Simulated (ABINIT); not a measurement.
**BP (P6_3mc): G0W0 with ABINIT, start to end**

Wanted: ground state, empty states, screening and self-energy for BP (P6_3mc).

Program: ABINIT 10.8.3. Level of theory: LDA and many-body steps on it, plane waves. Results are calculated unless marked as measured.

### 1. The starting structure

It takes space group P6_3mc (No. 186, hexagonal). The conventional cell has a = 3.188 Å, b = 3.188 Å, c = 5.290 Å, α = 90.00°, β = 90.00°, γ = 120.00°. B has 4 P at 1.96 to 1.98 Å nearest. Nearest to P lie 4 B at 1.96 to 1.98 Å. Farther neighbours are not listed.

The cell and positions are those that the Materials Project relaxed with its own functionals (PBE, PBE+U or r2SCAN), kept fixed. This is not the form that BP usually takes at ambient conditions.

### 2. Ground state

This step: ABINIT 10.8.3; DFT, LDA, plane waves, norm-conserving pseudopotentials.

The ground-state density comes first.

Input file run.abi:

```
acell 3*1.0 Angstrom
rprim 
  3.188315636131 0.000000000018 0.000000000000
  -1.594157818081 2.761162336164 0.000000000000
  0.000000000000 0.000000000000 5.290073530000
ntypat 2
znucl 5 15
natom 4
typat 1 1 2 2
xred 
  0.666666666667 0.333333333333 0.500407340000
  0.333333333333 0.666666666667 0.000407340000
  0.666666666667 0.333333333333 0.874592660000
  0.333333333333 0.666666666667 0.374592660000
pp_dirpath "pseudos"
pseudos "B.upf, P.upf"
ecut 34
ngkpt 6 6 4
nshiftk 1
shiftk 0 0 0
kptopt 1
chksymbreak 0
nband 14
occopt 1
tolvrs 1e-10
nstep 60
prtwf 0
optforces 0
optstress 0
indata_prefix "in"
outdata_prefix "out"
tmpdata_prefix "tmp"
```

Launch:

```bash
$ OMP_NUM_THREADS=1 mpirun -n 4 abinit run.abi > log
```

Numbers of over 12 decimals in the logs are rounded to 6 here.

The log of the run:

```text
.Version 10.8.3 of ABINIT. v10.8.2 released Aug 2026.

 Symmetries : space group P6_3 m c (#186); Bravais hP (primitive hexag.)
================================================================================
 Values of the parameters that define the memory need of the present run
     intxc =       0    ionmov =       0      iscf =       7    lmnmax =       6
     lnmax =       6     mgfft =      54  mpssoang =       3    mqgrid =    3001
     natom =       4  nloc_mem =       1    nspden =       1   nspinor =       1
    nsppol =       1      nsym =      12    n1xccc =    2501    ntypat =       2
    occopt =       1   xclevel =       1
-    mband =          14        mffmem =           1         mkmem =           6
       mpw =        2997          nfft =       55296          nkpt =          21
================================================================================
  Rough estimation (10% accuracy) of disk space for files :
================================================================================

--------------------------------------------------------------------------------
------------- Echo of variables that govern the present computation ------------
--------------------------------------------------------------------------------
 -outvars: echo values of preprocessed input variables --------
            acell      1.8897261259E+00  1.8897261259E+00  1.8897261259E+00 Bohr

      chksymbreak           0
             ecut      3.40000000E+01 Hartree
-          fftalg         312

              ixc       -1012
              kpt      0.00000000E+00  0.00000000E+00  0.00000000E+00
                       1.66666667E-01  0.00000000E+00  0.00000000E+00
                       3.33333333E-01  0.00000000E+00  0.00000000E+00
                       5.00000000E-01  0.00000000E+00  0.00000000E+00
                       1.66666667E-01  1.66666667E-01  0.00000000E+00
                       3.33333333E-01  1.66666667E-01  0.00000000E+00
                       3.33333333E-01  3.33333333E-01  0.00000000E+00
                       0.00000000E+00  0.00000000E+00  2.50000000E-01
                       1.66666667E-01  0.00000000E+00  2.50000000E-01
   [... 10 further rows ...]
                       3.33333333E-01  1.66666667E-01  5.00000000E-01
                       3.33333333E-01  3.33333333E-01  5.00000000E-01
         kptrlatt        6    0    0      0    6    0      0    0    4
          kptrlen      3.61502601E+01
P           mkmem           6
            natom           4
            nband          14
            ngfft          32      32      54
             nkpt          21
            nstep          60
             nsym          12
           ntypat           2
              occ      2.000000  2.000000  2.000000  2.000000  2.000000  2.000000
                       2.000000  2.000000  0.000000  0.000000  0.000000  0.000000
                       0.000000  0.000000
        optforces           0
        optstress           0
            prtwf           0
            rprim      3.1883156361E+00  1.8000000000E-11  0.0000000000E+00
[...]
spgroup         186

           tolvrs      1.00000000E-10

             xred      6.6666666667E-01  3.3333333333E-01  5.0040734000E-01
[...]
znucl        5.00000   15.00000

================================================================================

 chkinp: Checking input parameters for consistency.

================================================================================
== DATASET  1 ==================================================================
-   mpi_nproc: 4, omp_nthreads: 1 (-1 if OMP is not activated)

--- !DatasetInfo
iteration_state: {dtset: 1, }
dimensions: {natom: 4, nkpt: 21, mband: 14, nsppol: 1, nspinor: 1, nspden: 1, mpw: 2997, }
cutoff_energies: {ecut:  34.0, pawecutdg:  -1.0, }
electrons: {nelect:   1.60000000E+01, charge:   0.00000000E+00, occopt:   1.00000000E+00, tsmear:   1.00000000E-02, }

 Real(R)+Recip(G) space primitive vectors, cartesian coordinates (Bohr,Bohr^-1):
 R(1)=  6.0250434  0.0000000  0.0000000  G(1)=  0.1659739  0.0958251  0.0000000
 R(2)= -3.0125217  5.2178406  0.0000000  G(2)=  0.0000000  0.1916502  0.0000000
 R(3)=  0.0000000  0.0000000  9.9967902  G(3)=  0.0000000  0.0000000  0.1000321
 Unit cell volume ucvol=  3.1427625E+02 bohr^3
 Angles (23,13,12)=  9.00000000E+01  9.00000000E+01  1.20000000E+02 degrees

 getcut: wavevector=  0.0000  0.0000  0.0000  ngfft=  32  32  54
         ecut(hartree)=     34.000   => boxcut(ratio)=   2.02342

--- Pseudopotential description ------------------------------------------------
- B Generated using ONCVPSP code by D. R. Hamann
-  5.00000   3.00000  180309                  znucl, zion, pspdat
12 -1012 1 -1 1498                            pspcod,pspxc,lmax,lloc,mmax
     nproj     2     2     0
  pspatm : epsatm=    3.19369156
         --- l  ekb(1:nproj) -->
[...]
pspatm: atomic psp has been read  and splines computed

- P Generated using ONCVPSP code by D. R. Hamann
- 15.00000   5.00000  180309                  znucl, zion, pspdat
12 -1012 2 -1 1298                            pspcod,pspxc,lmax,lloc,mmax
     nproj     2     2     2
  pspatm : epsatm=    7.03163270
         --- l  ekb(1:nproj) -->
[...]
pspatm: atomic psp has been read  and splines computed

   3.27210376E+02                                ecore*ucvol(ha*bohr**3)
--------------------------------------------------------------------------------

_setup2: Arith. and geom. avg. npw (full set) are    2977.063    2977.047

================================================================================

--- !BeginCycle
iteration_state: {dtset: 1, }
solver: {iscf: 7, nstep: 60, nline: 4, wfoptalg: 0, }
tolerances: {tolvrs: 1.00E-10, }

     iter   Etot(hartree)      deltaE(h)  residm     vres2
 ETOT  1  -19.827156507238    -1.983E+01 5.369E-02 1.878E+02
 ETOT  2  -19.877764824119    -5.061E-02 1.977E-02 3.729E+01
 ETOT  3  -19.888714686027    -1.095E-02 2.617E-03 4.164E-01
 ETOT  4  -19.888810480977    -9.579E-05 9.838E-04 4.686E-03
 ETOT  5  -19.888810859503    -3.785E-07 1.262E-04 2.635E-05
 ETOT  6  -19.888810861572    -2.069E-09 4.007E-05 1.696E-07
 ETOT  7  -19.888810861593    -2.103E-11 3.982E-05 1.228E-09
 ETOT  8  -19.888810861593    -6.750E-14 3.483E-05 1.236E-11

 At SCF step    8       vres2   =  1.24E-11 < tolvrs=  1.00E-10 =>converged.

--- !ResultsGS
iteration_state: {dtset: 1, }
comment   : Summary of ground state results
lattice_vectors:
- [  6.0250434,   0.0000000,   0.0000000, ]
- [ -3.0125217,   5.2178406,   0.0000000, ]
- [  0.0000000,   0.0000000,   9.9967902, ]
lattice_lengths: [   6.02504,    6.02504,    9.99679, ]
lattice_angles: [ 90.000,  90.000, 120.000, ] # degrees, (23, 13, 12)
lattice_volume:   3.1427625E+02
convergence: {deltae: -6.750E-14, res2:  1.236E-11, residm:  3.483E-05, diffor:  0.000E+00, }
etotal    :  -1.98888109E+01
entropy   :   0.00000000E+00
fermie    :   2.79400463E-01
cartesian_stress_tensor: null
pressure_GPa: null
xred      :
- [  6.6667E-01,   3.3333E-01,   5.0041E-01,  B]
- [  3.3333E-01,   6.6667E-01,   4.0734E-04,  B]
- [  6.6667E-01,   3.3333E-01,   8.7459E-01,  P]
- [  3.3333E-01,   6.6667E-01,   3.7459E-01,  P]
cartesian_forces: null
force_length_stats: {min: null, max: null, mean: null, }

 Integrated electronic density in atomic spheres:
 ------------------------------------------------
 Atom  Sphere_radius  Integrated_density
[...]
4        2.00000          2.93759312
================================================================================

 ----iterations are completed or convergence reached----

 Mean square residual over all n,k,spin=   21.375E-08; max=  34.828E-06
 reduced coordinates (array xred) for    4 atoms
       0.666666666667      0.333333333333      0.500407340000
       0.333333333333      0.666666666667      0.000407340000
       0.666666666667      0.333333333333      0.874592660000
       0.333333333333      0.666666666667      0.374592660000
 rms dE/dt=  0.0000E+00; max dE/dt=  0.0000E+00; dE/dt below (all hartree)
    1       0.000000000000      0.000000000000      0.000000000000
    2       0.000000000000      0.000000000000      0.000000000000
    3       0.000000000000      0.000000000000      0.000000000000
    4       0.000000000000      0.000000000000      0.000000000000

 cartesian coordinates (angstrom) at end:
    1      1.594158     0.920387     2.647192
    2     -1.033e-11     1.840775     0.00215486
    3      1.594158     0.920387     4.626659
    4     -1.033e-11     1.840775     1.981623
 length scales=  1.889726125908  1.889726125908  1.889726125908 bohr
              =  1.000000000000  1.000000000000  1.000000000000 angstroms
 prteigrs : about to open file out_EIG
 Fermi (or HOMO) energy (hartree) =   0.27940   Average Vxc (hartree)=  -0.40646
 Eigenvalues (hartree) for nkpt=  21  k points:
 kpt#   1, nband= 14, wtk=  0.00694, kpt=  0.0000  0.0000  0.0000 (reduced coord)
  -0.29922   -0.18008   -0.06422    0.20195    0.20195    0.26336    0.27940    0.27940
   0.37971    0.37971    0.39606    0.39734    0.49041    0.49041
 prteigrs : prtvol=0 or 1, do not print more k-points.

--- !EnergyTerms
iteration_state     : {dtset: 1, }
comment             : Components of total free energy in Hartree
kinetic             :  9.34439724051407E+00
hartree             :  1.27885844224506E+00
xc                  : -6.64642649999436E+00
Ewald energy        : -2.09813750347438E+01
psp_core            :  1.04115528193776E+00
local_psp           : -6.07266619318650E+00
non_local_psp       :  2.14724590163449E+00
total_energy        : -1.98888108615932E+01
total_energy_eV     : -5.41202114328076E+02
band_energy         :  4.85937099487991E-01

== END DATASET(S) ==============================================================
================================================================================

 -outvars: echo values of variables after computation  --------
           etotal     -1.9888810862E+01
            nband          14
             nkpt          21
          spgroup         186
 [... the other variables as echoed above ...]

 Calculation completed.
```

Elapsed: 5.7 s, on 4 MPI ranks of Arm Neoverse V2, shared host; peak memory 0.28 GiB.

Numbers from this step:

```
total energy               : -541.2021 eV
gap                        : 0.9249 eV
k of the valence top       : 0, 0, 0
k of the conduction bottom : 0.3333, 0.3333, 0
least direct gap           : 2.730 eV
```

The gap is indirect, with the least direct gap 1.80 eV higher.

(Continued in part 2 of 3.)

[Paths, hosts, dates, memory and timing lines, banners, echoed tables and standing remarks are left out of the program output.]

[Logs are printed without paths, hosts, clocks, repeated set-up lines and the standing remarks that a program may print on its own settings, such as how far it seeks lower states.]

[Runs of the session that timed out or met a known fault of the program may be left out.]

[Hosts, paths, dates, database ids (printed as entryN), source tags and the programs' standing remarks are cut or masked in the printed files.]

[G0W0 gaps are taken among the corrected bands and points alone; a level outside them can change the order at an edge.]

[Where the unnamed code stands beside ABINIT at settings called matched, ABINIT's density can come from a denser mesh and the files from another edition; pairs whose starting gaps differed by over 0.03 eV were left out, so agreement reads better than it is.]
